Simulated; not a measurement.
# The vacancy V_F in BaSnF6 (R-3) at charge +1, part 2 of 2

Wanted: the geometry of V_F at charge +1 in BaSnF6 (R-3), and the states that it brings. We take a cell of 64 host atoms with 1 F taken out.

Plane-wave PAW DFT, LDA; relaxation and single points of a defect supercell at fixed charge in a uniform background.

So far: Starting point; Geometry, LDA.

### Step 3. Levels and charges at this geometry

Level of this step: plane-wave PAW DFT, LDA; single point of a charged defect supercell on the structure relaxed with LDA.

Defect states can disperse in a cell of this size, so the energy is taken again at a 2×2×2 shifted mesh, on the relaxed structure. This run also reports how far each state near the gap is spread.

The sampling is now a 2×2×2 shifted mesh.

Contents of qp1.point/input.yaml:

```yaml
crystal:
  checkpoint: "../qp1.relax.run"
  host: checkpoint
total_charge: 1
basis:
  ecutwfc: 420
  xc_grid: 2
hamiltonian:
  xc: lda
kpoints:
  mp_grid: { grid: [2, 2, 2], shift: [0.5, 0.5, 0.5] }
scf:
  occupations: { method: fermi_dirac, width: 0.01 }
  max_iter: 60
output:
  forces: true
  eigenvalues: true
  charged_corrections:
    epsilon: [2.53, 2.53, 2.65]
    static_epsilon: [8.72, 8.72, 8.58]
    defect_position: [0.635119, 0.58194, 0.284689]
  eigenstates: { localisation: true }
  populations: true
  band_densities: [{ bands: [v1, v1] }, { bands: [c1, c1] }]
  write_density: true
  write_potential: true
  volumetric_format: npy
checkpoint:
  write: "../qp1.point.run"
  compress: false
  write_wavefunctions: false
  write_every: 100000
```

The run is started by

```bash
$ dft run input.yaml --threads 4 --pin off --max-ram 6594MiB --backend cpu --events-out ev --progress --plain --runs-dir out
```

Numbers of over 12 decimals in the logs are rounded to 6 here.

What it wrote:

```text
[...]
crystal.checkpoint: the structure is that of <dir>, a `relax` run, at its step 7: its result, under lda at a charge of 1 e; 63 atoms read, 0 with a starting moment; no density is read with it (checkpoint.read); crystal.structure_sha256 for this input is
[...]
Crystal: 63 atoms, lattice volume = 867.372 Å³
Basis set: ecut = 420 eV, 16907 PW (Γ), exchange–correlation on 144×144×144 points (8 copies of the dense FFT grid, shifted against one another)
Bands: 323, of which v1, the nominal top of the filled ones, is band 260 counted from 1 (259 counted from 0)
Symmetry: 1 space group operations
[...]
k-points: 4 of 8 (time reversal used)
[...]
SCF iter   1: F=—  HF=-130650.764855 eV  |F-HF|=—  |Δ(HF+E_count)|=         —  Δρ=1.51e-2  dr2=1.52e0  ethr=1.77e-3  ⟨swp⟩=6.0  Hψ=5532  notcnv=0  defer=214
[...]
SCF iter   9: F=-130650.314862 eV  HF=-130650.314862 eV  |F-HF|=5.43e-9  |Δ(HF+E_count)|=   6.63e-8  Δρ=2.17e-6  dr2=3.81e-8  ethr=1.92e-11  ⟨swp⟩=20.0  Hψ=13714  notcnv=0
SCF 1 converged in 9 iterations: F = -130650.314862 eV  dr2 = 3.81e-8
[...]
SCF converged after 9 iterations
Free energy (F): -130650.314862 eV
[...]
Internal energy: -130650.314862 eV  (E = F + TS)
E sigma→0 (E₀):  -130650.314862 eV
Fermi energy:    6.175710 eV
[...]
--- Forces (eV/Å), atoms counted from 1 ---
  atom   1  Ba    -0.00097337    -0.00822551     0.00013790
  atom   2  Sn     0.00079421     0.00139302    -0.00104434
  [... 4 atoms left out ...]
  atom   7  F     -0.00305685     0.00888908     0.00759422
  [... 13 atoms left out ...]
  atom  21  F      0.00869415    -0.00331449     0.01209523
  [... 16 atoms left out ...]
  atom  38  F     -0.00442376    -0.00890975     0.01051908
  [... 10 atoms left out ...]
  atom  49  Ba     0.00157493    -0.00609144     0.00948069
  atom  50  Sn     0.00018574     0.00246357    -0.00127913
  atom  51  F      0.01184928     0.00932327    -0.01286981
  atom  52  F      0.01386637    -0.00377836     0.01145378
  atom  53  F     -0.00934526    -0.01234899     0.00941372
  [... 1 atom left out ...]
  atom  55  F     -0.01441002     0.00158790    -0.01567750
  atom  56  Ba     0.00293796     0.01059515     0.00062876
  [... 7 atoms left out ...]
  max |Σ_I F_I| component: 1.01e-5 eV/Å
[...]
F Makov-Payne    = n/a  (the rows are of the electrons' constant alone; dft place-levels tells what screens the charge)
[...]
--- Band table (eV) ---
[...]
[... further k-points left out ...]
--- Löwdin populations: 63 sites ---
  site symbol       q [e]
     0     Ba      8.1797
     1     Sn     12.0813
  [... 4 atoms left out ...]
     6      F      7.5619
  [... 13 atoms left out ...]
    20      F      7.5637
  [... 16 atoms left out ...]
    37      F      7.5659
  [... 10 atoms left out ...]
    48     Ba      8.1780
    49     Sn     12.0557
    50      F      7.5126
    51      F      7.5234
    52      F      7.5230
  [... 1 atom left out ...]
    54      F      7.5088
    55     Ba      8.1732
  [... 7 atoms left out ...]
  spilling = 0.005695 (of n_electrons = 520.000000)
--- Band densities, each state counted as filled ---
  window                                       electrons  max residual (eV)  cut levels
  bands: [v1, v1]                               2.000000             3.5e-9           0
  bands: [c1, c1]                               2.000000             1.4e-4           0
```

Run time: 1.8 min. Hardware: 4 threads of Arm Neoverse V1, shared host; peak memory 4.6 GiB.

In the SCF lines HF is the Harris–Foulkes energy and dr2 the Hartree energy of the density residual, in eV; the loop may stop once dr2 is under the threshold and the program's other checks hold. Hψ counts applications of the Hamiltonian.

Under LDA at a 2×2×2 shifted mesh the largest force component on this structure is 0.02 eV/Å.

States next to the filling edge at the first k-point, on the run's own zero (eigenstates.tsv). The participation number counts the atoms that a state is spread over, of 63; bands count from 0.

| spin | band | energy (eV) | occupation | participation | largest share on | share |
| --- | --- | --- | --- | --- | --- | --- |
| both | 254 | 3.711 | 2.00 | 27.6 | F20 | 0.08 |
| both | 255 | 3.717 | 2.00 | 28.5 | F29 | 0.07 |
| both | 256 | 3.732 | 2.00 | 25.0 | F31 | 0.11 |
| both | 257 | 3.743 | 2.00 | 20.8 | F36 | 0.13 |
| both | 258 | 3.763 | 2.00 | 20.6 | F3 | 0.11 |
| both | 259 | 3.780 | 2.00 | 14.3 | F40 | 0.16 |
| both | 260 | 8.575 | 0.00 | 5.8 | Sn50 | 0.34 |
| both | 261 | 9.817 | 0.00 | 42.4 | Sn10 | 0.07 |
| both | 262 | 10.110 | 0.00 | 19.0 | Sn57 | 0.16 |
| both | 263 | 10.179 | 0.00 | 23.6 | Sn34 | 0.10 |
| both | 264 | 10.258 | 0.00 | 14.8 | Sn10 | 0.20 |

Under LDA at the first k-point of a 2×2×2 shifted mesh, the highest filled state is spread over 14 of 63 atoms, and the lowest empty one, 4.79 eV above it, is spread over 6 of 63 atoms.

Valence electrons by atom (Löwdin), nearest atoms first, with the excess over far atoms of the same element, which can also hold differences between inequivalent host sites (the log counts sites from 0):

| atom | distance from the centre (Å) | electrons | excess |
| --- | --- | --- | --- |
| Sn50 | 2.26 | 12.056 | -0.027 |
| F51 | 2.41 | 7.513 | -0.044 |
| F55 | 2.47 | 7.509 | -0.048 |
| F38 | 2.49 | 7.566 | 0.010 |
| F21 | 2.65 | 7.564 | 0.007 |
| F7 | 2.67 | 7.562 | 0.006 |
| F53 | 2.80 | 7.523 | -0.033 |
| F52 | 2.81 | 7.523 | -0.033 |

Smooth density of the highest filled band in the ab plane at fractional z = 0.283, through the centre, with atoms of Sn and F within 0.45 Å of it.

Values in units of 1e-2 Å⁻³, 13 rows by 16 columns, each cell a mean:
```
0.0 0.0 0.1 0.0 0.0 0.1 0.1 0.0 0.0 0.0 0.0 0.0 0.0 0.0 0.0 0.0
0.0 0.0 0.0 0.0 0.0 0.1 0.0 0.0 0.0 0.0 0.0 0.0 0.0 0.0 0.0 0.0
0.0 0.0 0.0 0.0 0.0 0.0 0.0 0.0 0.0 0.0 0.0 0.0 0.0 0.0 0.0 0.0
0.0 0.0 0.0 0.0 0.0 0.0 0.1 0.1 0.0 0.0 0.0 0.0 0.0 0.0 0.0 0.0
0.0 0.6 0.7 0.1 0.0 0.0 0.0 0.0 0.0 0.0 0.0 0.0 0.0 0.0 0.0 0.0
0.1 2.1 4.3 0.7 0.0 0.0 0.0 0.0 0.0 0.0 0.0 0.0 0.0 0.0 0.0 0.0
0.0 0.1 0.4 0.1 0.1 0.8 0.6 0.0 0.0 0.0 0.0 0.0 0.1 0.5 0.2 0.0
0.0 0.0 0.0 0.0 0.2 1.1 0.6 0.2 0.0 0.0 0.0 0.1 0.1 0.6 0.4 0.3
0.0 0.0 0.0 0.0 0.0 0.0 0.1 0.1 0.0 0.1 0.0 0.0 0.0 0.0 0.1 0.1
0.2 0.0 0.0 0.0 0.0 0.0 0.2 0.3 0.0 0.2 0.0 0.0 0.1 0.0 0.7 0.8
0.1 0.3 0.4 0.0 0.0 0.0 0.3 0.4 0.1 0.0 0.0 0.0 0.0 0.1 0.9 0.8
0.2 4.6 8.0 2.0 0.1 0.0 0.0 0.0 0.1 1.3 1.8 0.5 0.0 0.0 0.1 0.0
0.1 0.7 4.4 1.5 0.1 0.0 0.0 0.0 0.1 0.6 1.1 0.4 0.0 0.0 0.0 0.0
```
Columns run along a (9.6 Å), rows up along b (9.6 Å). Atoms in or near the plane, at fractional coordinates: Sn at (0.26, 0.25), F at (0.14, 0.08), Sn at (0.25, 0.75), F at (0.13, 0.58), Sn at (0.75, 0.25), F at (0.64, 0.07), Sn at (0.76, 0.78).

Smooth density of the lowest empty band in the ab plane at fractional z = 0.283, through the centre, with atoms of Sn and F within 0.45 Å of it.

Ten even steps from '_' (0.00 Å⁻³) to '@' (0.20 Å⁻³), each cell a mean:
```
______________________________________________________
______________________________________________________
______________________________________..::::..________
____________________________________..--++++==::______
__________________________________..--==--==**--..____
__________________________________::++++::::==..______
________________________________..--##@@##++::________
________________________________..--**@@%%==..________
________________________________..::--====::__________
__________________________________........____________
______________________________________________________
______________________________________________________
______________________________________________________
______________________________________________________
______________________________________________________
______________________________________________________
______________________________________________________
______________________________________________________
______________________________________________________
______________________________________________________
______________________________________________________
______________________________________________________
______________________________________________________
______________________________________________________
```
Columns run along a (9.6 Å), rows up along b (9.6 Å). Atoms in or near the plane, at fractional coordinates: Sn at (0.26, 0.25), F at (0.14, 0.08), Sn at (0.25, 0.75), F at (0.13, 0.58), Sn at (0.75, 0.25), F at (0.64, 0.07), Sn at (0.76, 0.78).

Valence density in the ab plane at fractional z = 0.283, through the centre, with atoms of Sn and F within 0.45 Å of it. It is the smooth field of the valence electrons, not physical close to the nuclei.

Values in units of 1e0 e/Å³, 13 rows by 16 columns, each cell a mean:
```
0.1 0.1 0.1 0.1 0.1 0.6 1.0 0.3 0.1 0.1 0.1 0.1 0.1 0.6 1.3 0.3
0.0 0.0 0.1 0.2 0.3 0.6 0.6 0.1 0.0 0.0 0.1 0.3 0.7 0.5 0.4 0.1
0.0 0.1 0.2 2.1 4.1 1.0 0.2 0.1 0.0 0.1 0.2 1.6 4.5 1.5 0.3 0.1
0.1 0.1 0.4 3.3 5.2 1.1 0.7 0.4 0.1 0.1 0.1 0.9 1.9 0.9 1.0 0.4
0.1 0.9 2.4 0.9 0.4 0.2 0.4 0.2 0.0 0.0 0.0 0.1 0.1 0.2 0.4 0.2
0.2 4.0 8.5 1.2 0.1 0.1 0.1 0.1 0.0 0.0 0.0 0.0 0.0 0.0 0.1 0.0
0.1 0.6 0.9 0.2 0.1 0.4 0.8 0.3 0.0 0.0 0.0 0.0 0.1 0.3 0.5 0.2
0.0 0.0 0.1 0.1 0.2 0.8 1.5 0.3 0.0 0.0 0.1 0.1 0.2 0.7 1.1 0.2
0.0 0.0 0.1 0.7 1.6 0.7 0.3 0.1 0.0 0.1 0.2 0.7 1.2 0.5 0.2 0.1
0.0 0.1 0.3 3.6 7.7 1.7 0.4 0.2 0.1 0.1 0.3 3.6 6.2 1.2 0.4 0.2
0.1 0.2 0.7 1.3 1.7 0.5 0.5 0.3 0.1 0.2 0.6 1.3 1.5 0.5 0.5 0.2
0.1 2.6 7.7 1.6 0.2 0.1 0.1 0.1 0.1 2.4 6.8 1.5 0.2 0.1 0.1 0.1
0.1 1.6 3.8 0.7 0.1 0.1 0.1 0.1 0.2 2.0 4.5 0.8 0.1 0.2 0.3 0.2
```
Columns run along a (9.6 Å), rows up along b (9.6 Å). Atoms in or near the plane, at fractional coordinates: Sn at (0.26, 0.25), F at (0.14, 0.08), Sn at (0.25, 0.75), F at (0.13, 0.58), Sn at (0.75, 0.25), F at (0.64, 0.07), Sn at (0.76, 0.78).

From the caveats of place-levels on the LDA run of this state at a 2×2×2 shifted mesh, each cut to its opening words:

- charge +1: how wide its charge is, is not read beside other atoms or cores, and a band state would take no correction
- charge +1: its alignment with the host at atomic sites is doubtful: the mean over the far sites moves by +0.0606 eV from their farther parts to their nearer, more than [...]

### Step 4. What came out

| Item | Value |
| --- | --- |
| charge | +1 |
| total moment | none, the run has no spin polarisation |
| energy gained in the first finished relaxation of this state as set up | 1.46 eV, from the randomly displaced start |
| largest displacement from the ideal sites | 0.31 Å |
| atoms nearest to the centre | Sn 2.26, F 2.41, F 2.47, F 2.49, F 2.65, F 2.67 Å |
| correction by place-levels, image charge and alignment (LDA) | 0.13 eV |
| highest filled state at the first k-point | spread over 14 of 63 atoms |
| lowest empty state at the first k-point | 4.79 eV above it, spread over 6 of 63 atoms |

At charge +1 the cell relaxes by 1.46 eV from its start (a figure that depends in part on that start) in its first finished relaxation; after the last one (LDA) atoms stand up to 0.31 Å from the ideal sites; at the first k-point the highest filled state is spread over 14 of 63 atoms and the lowest empty one lies 4.79 eV above it. place-levels (LDA) holds charge +1 at 0 μB, and puts (+1/0) at 3.94 eV above the valence top, with a gap of 5.42 eV. The energy fell by 1.456 eV from the randomly displaced start; against the sites as typed, Sn50 ends farthest off, by 0.31 Å. What this leaves open: LDA makes the gap too small and tends to spread out bound carriers; spin–orbit coupling, which can matter with heavy atoms, is left out.

[Logs are printed without paths, hosts, clocks, repeated set-up lines and the standing remarks that a program may print on its own settings, such as how far it seeks lower states.]

[Hosts, paths, dates, database ids (printed as entryN), source tags and the programs' standing remarks are cut or masked in the printed files.]

[A defect's name tells the site on which it was built; relaxed atoms can leave that site.]

[For some hosts the program warned that the k-mesh of the response run may be too coarse for force constants and the static dielectric constant; such warnings are not shown here.]
